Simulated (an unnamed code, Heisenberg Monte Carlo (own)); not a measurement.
## CrO2: checking a spin model with pencil and paper

The couplings of CrO2 come from one DFT run. What ordering temperature do they give in mean field, and can the program's values be reproduced by hand?

Calculated with the unnamed code; PBE with U = 4.55 eV on Cr d; plane-wave spin-polarised DFT, collinear, default PAW files, exchange couplings from one run's states.

In doubt: couplings from runs with rigid moments are approximate, which bears on exchange couplings and what follows from them.

## (1) Starting point

It takes space group P-42_1m (No. 113, tetragonal). The conventional cell has a = 4.471 Å, b = 4.471 Å, c = 2.995 Å, α = 90.00°, β = 90.00°, γ = 90.00°. Nearest to Cr lie 6 O at 1.89 to 1.99 Å. Nearest to O lie 3 Cr at 1.89 to 1.99 Å. Farther neighbours and most contacts between anions are not listed.

As a file:

```cif
data_structure
_symmetry_space_group_name_H-M 'P 1'
_symmetry_Int_Tables_number 1
_cell_length_a 4.4713
_cell_length_b 4.4713
_cell_length_c 2.9952
_cell_angle_alpha 90.000
_cell_angle_beta 90.000
_cell_angle_gamma 90.000
_cell_volume 59.88
loop_
_atom_site_label
_atom_site_type_symbol
_atom_site_fract_x
_atom_site_fract_y
_atom_site_fract_z
_atom_site_occupancy
Cr1 Cr 0.00000 0.50000 0.23845 1
Cr2 Cr 0.50000 0.00000 0.76155 1
O3 O 0.70171 0.20171 0.25362 1
O4 O 0.29829 0.79829 0.25362 1
O5 O 0.20171 0.29829 0.74638 1
O6 O 0.79829 0.70171 0.74638 1
```

## (2) The couplings

File input.yaml:

```yaml
crystal:
  lattice:
    - [4.4713430006, 0.0, 0.0]
    - [0.0, 4.4713430006, 0.0]
    - [0.0, 0.0, 2.995176]
  atoms:
    - { symbol: Cr, position: [0.0, 0.5, 0.2384505], spin: 2.1 }
    - { symbol: Cr, position: [0.5, 0.0, 0.7615495], spin: 2.1 }
    - { symbol: O, position: [0.701707, 0.201707, 0.2536235] }
    - { symbol: O, position: [0.298293, 0.798293, 0.2536235] }
    - { symbol: O, position: [0.201707, 0.298293, 0.7463765] }
    - { symbol: O, position: [0.798293, 0.701707, 0.7463765] }
magnetization:
  spin_polarized: true
kpoints:
  mp_grid: { grid: [6, 6, 10] }
  band_path:
    path:
      - [0.0, 0.0, 0.0]
      - [0.0, 0.5, 0.0]
      - [0.5, 0.5, 0.0]
      - [0.0, 0.0, 0.0]
      - [0.0, 0.0, 0.5]
      - [0.0, 0.5, 0.5]
      - [0.5, 0.5, 0.5]
    npoints: 11
hamiltonian:
  xc: pbe
  hubbard:
    sites:
      - { species: Cr, l: d, u_eff: 4.55, starting_ns: occupation_matrices }
    projectors: ortho-atomic
scf:
  occupations: { method: fermi_dirac, width: 0.1 }
  lower_state_search: "off"
output:
  write_bands: true
  eigenstates:
    nscf_kmesh: { grid: [8, 8, 12] }
    top_band: c39
    exchange_couplings: { magnetic: [{ species: Cr }] }
checkpoint:
  read: ground.run
```

On the command line:

```
dft run input.yaml --threads 4 --pin off --max-ram 8192MiB --backend cpu --events-out ev --progress --plain --runs-dir out
```

Numbers of over 12 decimals in the logs are rounded to 6 here.

Output:

```text
[...]
k-point 0 ↑: bands = [... 22 lower, 7.1410, 7.1483, 7.3417, 8.6261, 9.1620, 9.1620, 9.7541, 10.4609, ... 5 higher]
  k-point 1 ↑: bands = [... 22 lower, 7.0244, 7.3267, 7.4158, 8.5051, 9.2735, 9.2735, 9.6576, 10.4123, ... 5 higher]
  k-point 2 ↑: bands = [... 22 lower, 7.1128, 7.2350, 7.5330, 8.2520, 9.4369, 9.5118, 9.5118, 10.2720, ... 5 higher]
  k-point 59 ↓: bands = [... 22 lower, 8.3199, 8.3199, 13.2805, 13.2805, 13.6788, 13.6788, 14.1527, 14.1527, ... 5 higher]
Occupation matrices written to <dir>
[key lines of the parts left out:]
SCF converged after 13 iterations
Magnetization: 4.0000 μB (28.0000 up, 24.0000 down)
Free energy (F): -9019.555277 eV
Fermi energy:    9.497798 eV
```

Elapsed: 15 min, on 4 threads of Arm Neoverse V1, shared host; peak memory 1.6 GiB; 59 min of CPU time.

This run about the ferromagnetic state, at constrained moments, gave the couplings below. The convention is E = −Σ J_ij e_i·e_j over ordered pairs of unit vectors, so every pair counts twice and J > 0 favours parallel moments. The Cr atoms that carry the moments see the same couplings, so one of them stands for all; s is +1 for neighbours whose moment is parallel in this state and −1 for opposed ones.

```
distance (Å)  neighbours z   s  J (meV)
        3.00             2  +1     14.2
        3.47             4  +1     17.5
        3.53             4  +1     13.1
        4.47             4  +1     1.45
        5.38             8  +1    0.777
```

Shells beyond 5.38 Å are left out: from this cut on the running sum stays, over the next shells, within 2.5 % of the sum out to 11.0 Å, so closeness to the program's value is partly built in; the exercise shows the formula.

## (3) The molecular field

In mean field each spin sees h = 2 J₀ m along its own direction, with J₀ = Σ z s J (the 2 comes from counting each pair twice). For classical unit spins m = coth x − 1/x with x = h/k_BT, which is x/3 for small x, so order sets in at k_BT = 2 J₀/3.

| distance (Å) | z × s × J | term (meV) | running J₀ (meV) | 2 J₀/3k_B (K) |
| --- | --- | --- | --- | --- |
| 3.00 | 2 × (+1) × (14.2) | 28.4 | 28.4 | 220 |
| 3.47 | 4 × (+1) × (17.5) | 70 | 98.4 | 761 |
| 3.53 | 4 × (+1) × (13.1) | 52.4 | 151 | 1167 |
| 4.47 | 4 × (+1) × (1.45) | 5.8 | 157 | 1212 |
| 5.38 | 8 × (+1) × (0.777) | 6.22 | 163 | 1260 |

With k_B = 0.08617 meV/K: T = 2 × 162.8 / (3 × 0.08617) = 1260 K. The program, summing all shells, gives 1251 K.

## (4) Energies of other orders

The energy of a collinear order is −Σ z s J a spin, with the signs s of that order. Summed by program over every pair out to 11.0 Å, against the free energies of self-consistent runs at a smearing of 0.1 eV (meV a magnetic atom, above «ferro ++»; q in fractions of the reciprocal vectors of the smallest cell; some runs did not keep their typed orbital occupations):

| typed order | from the couplings | self-consistent | largest moment (μB) |
| --- | --- | --- | --- |
| antiferro q=(0,0,1/2) +−−+ | 175 | 194 | 2.03 |
| antiferro q=(0,1/2,1/2) +−+− | 189 | 214 | 2.02 |
| antiferro q=(0,0,1/2) +−+− | 210 | 242 | 1.99 |
| antiferro +− | 245 | 319 | 1.89 |

## (5) What came out

* J₀ from the table: 163 meV
* mean-field temperature by hand: 1260 K
* mean-field temperature of the program: 1251 K

The table gives J₀ = 163 meV and a mean-field temperature of 1260 K, 0.68 % from the program's value. Summed by distance, the neighbours at 3.47 Å support the order most, with 70 meV. The couplings miss the energies of the other orders by up to 23 %; leaving out the last 1 Å of pairs moves the sums by up to 0.0416 meV. Fluctuations lower the estimate: 933 K by Tyablikov, 944 K by Monte Carlo (own code), smoothed heat-capacity peak and 1046 K by its susceptibility peak, against 1251 K in mean field.

To bear in mind: Couplings at another state differ pair by pair by 32 % of their summed size (both at rigid moments); this tests the other formula, not the couplings tabled. In sibling runs with other settings (the kind of rotation and doping; 7 of 7 at rigid moments) the mean-field temperature, where this order stays the lowest by its couplings, runs from 634 to 813 K. This exercise is set only for crystals whose listed pairs give the program's mean-field value within 4 %, so that agreement is no test of the method. Temperatures are for classical spins of fixed length. The cell is a computed entry of a database, at its computed volume; whether it is the phase that this substance takes at low temperature was not checked, so the results belong to this structure alone. The program's own search for lower states was off in the run that this rests on. This state has no gap, for one spin at least. Whether the real crystal is a metal was not checked: correlation or a distortion that this level or cell lacks can open a gap in such compounds, and a U can create order in a metal.

[Logs and program files are shortened in this print: banners, set-up blocks, solver, clock and traceback lines can be left out without a mark of their own.]

[Logs are printed without paths, hosts, clocks, repeated set-up lines and the standing remarks that a program may print on its own settings, such as how far it seeks lower states.]

[Hosts, paths, dates, database ids (printed as entryN), source tags and the programs' standing remarks are cut or masked in the printed files.]

[Where a cell is said to come from a database of computed structures, the database is the Materials Project.]
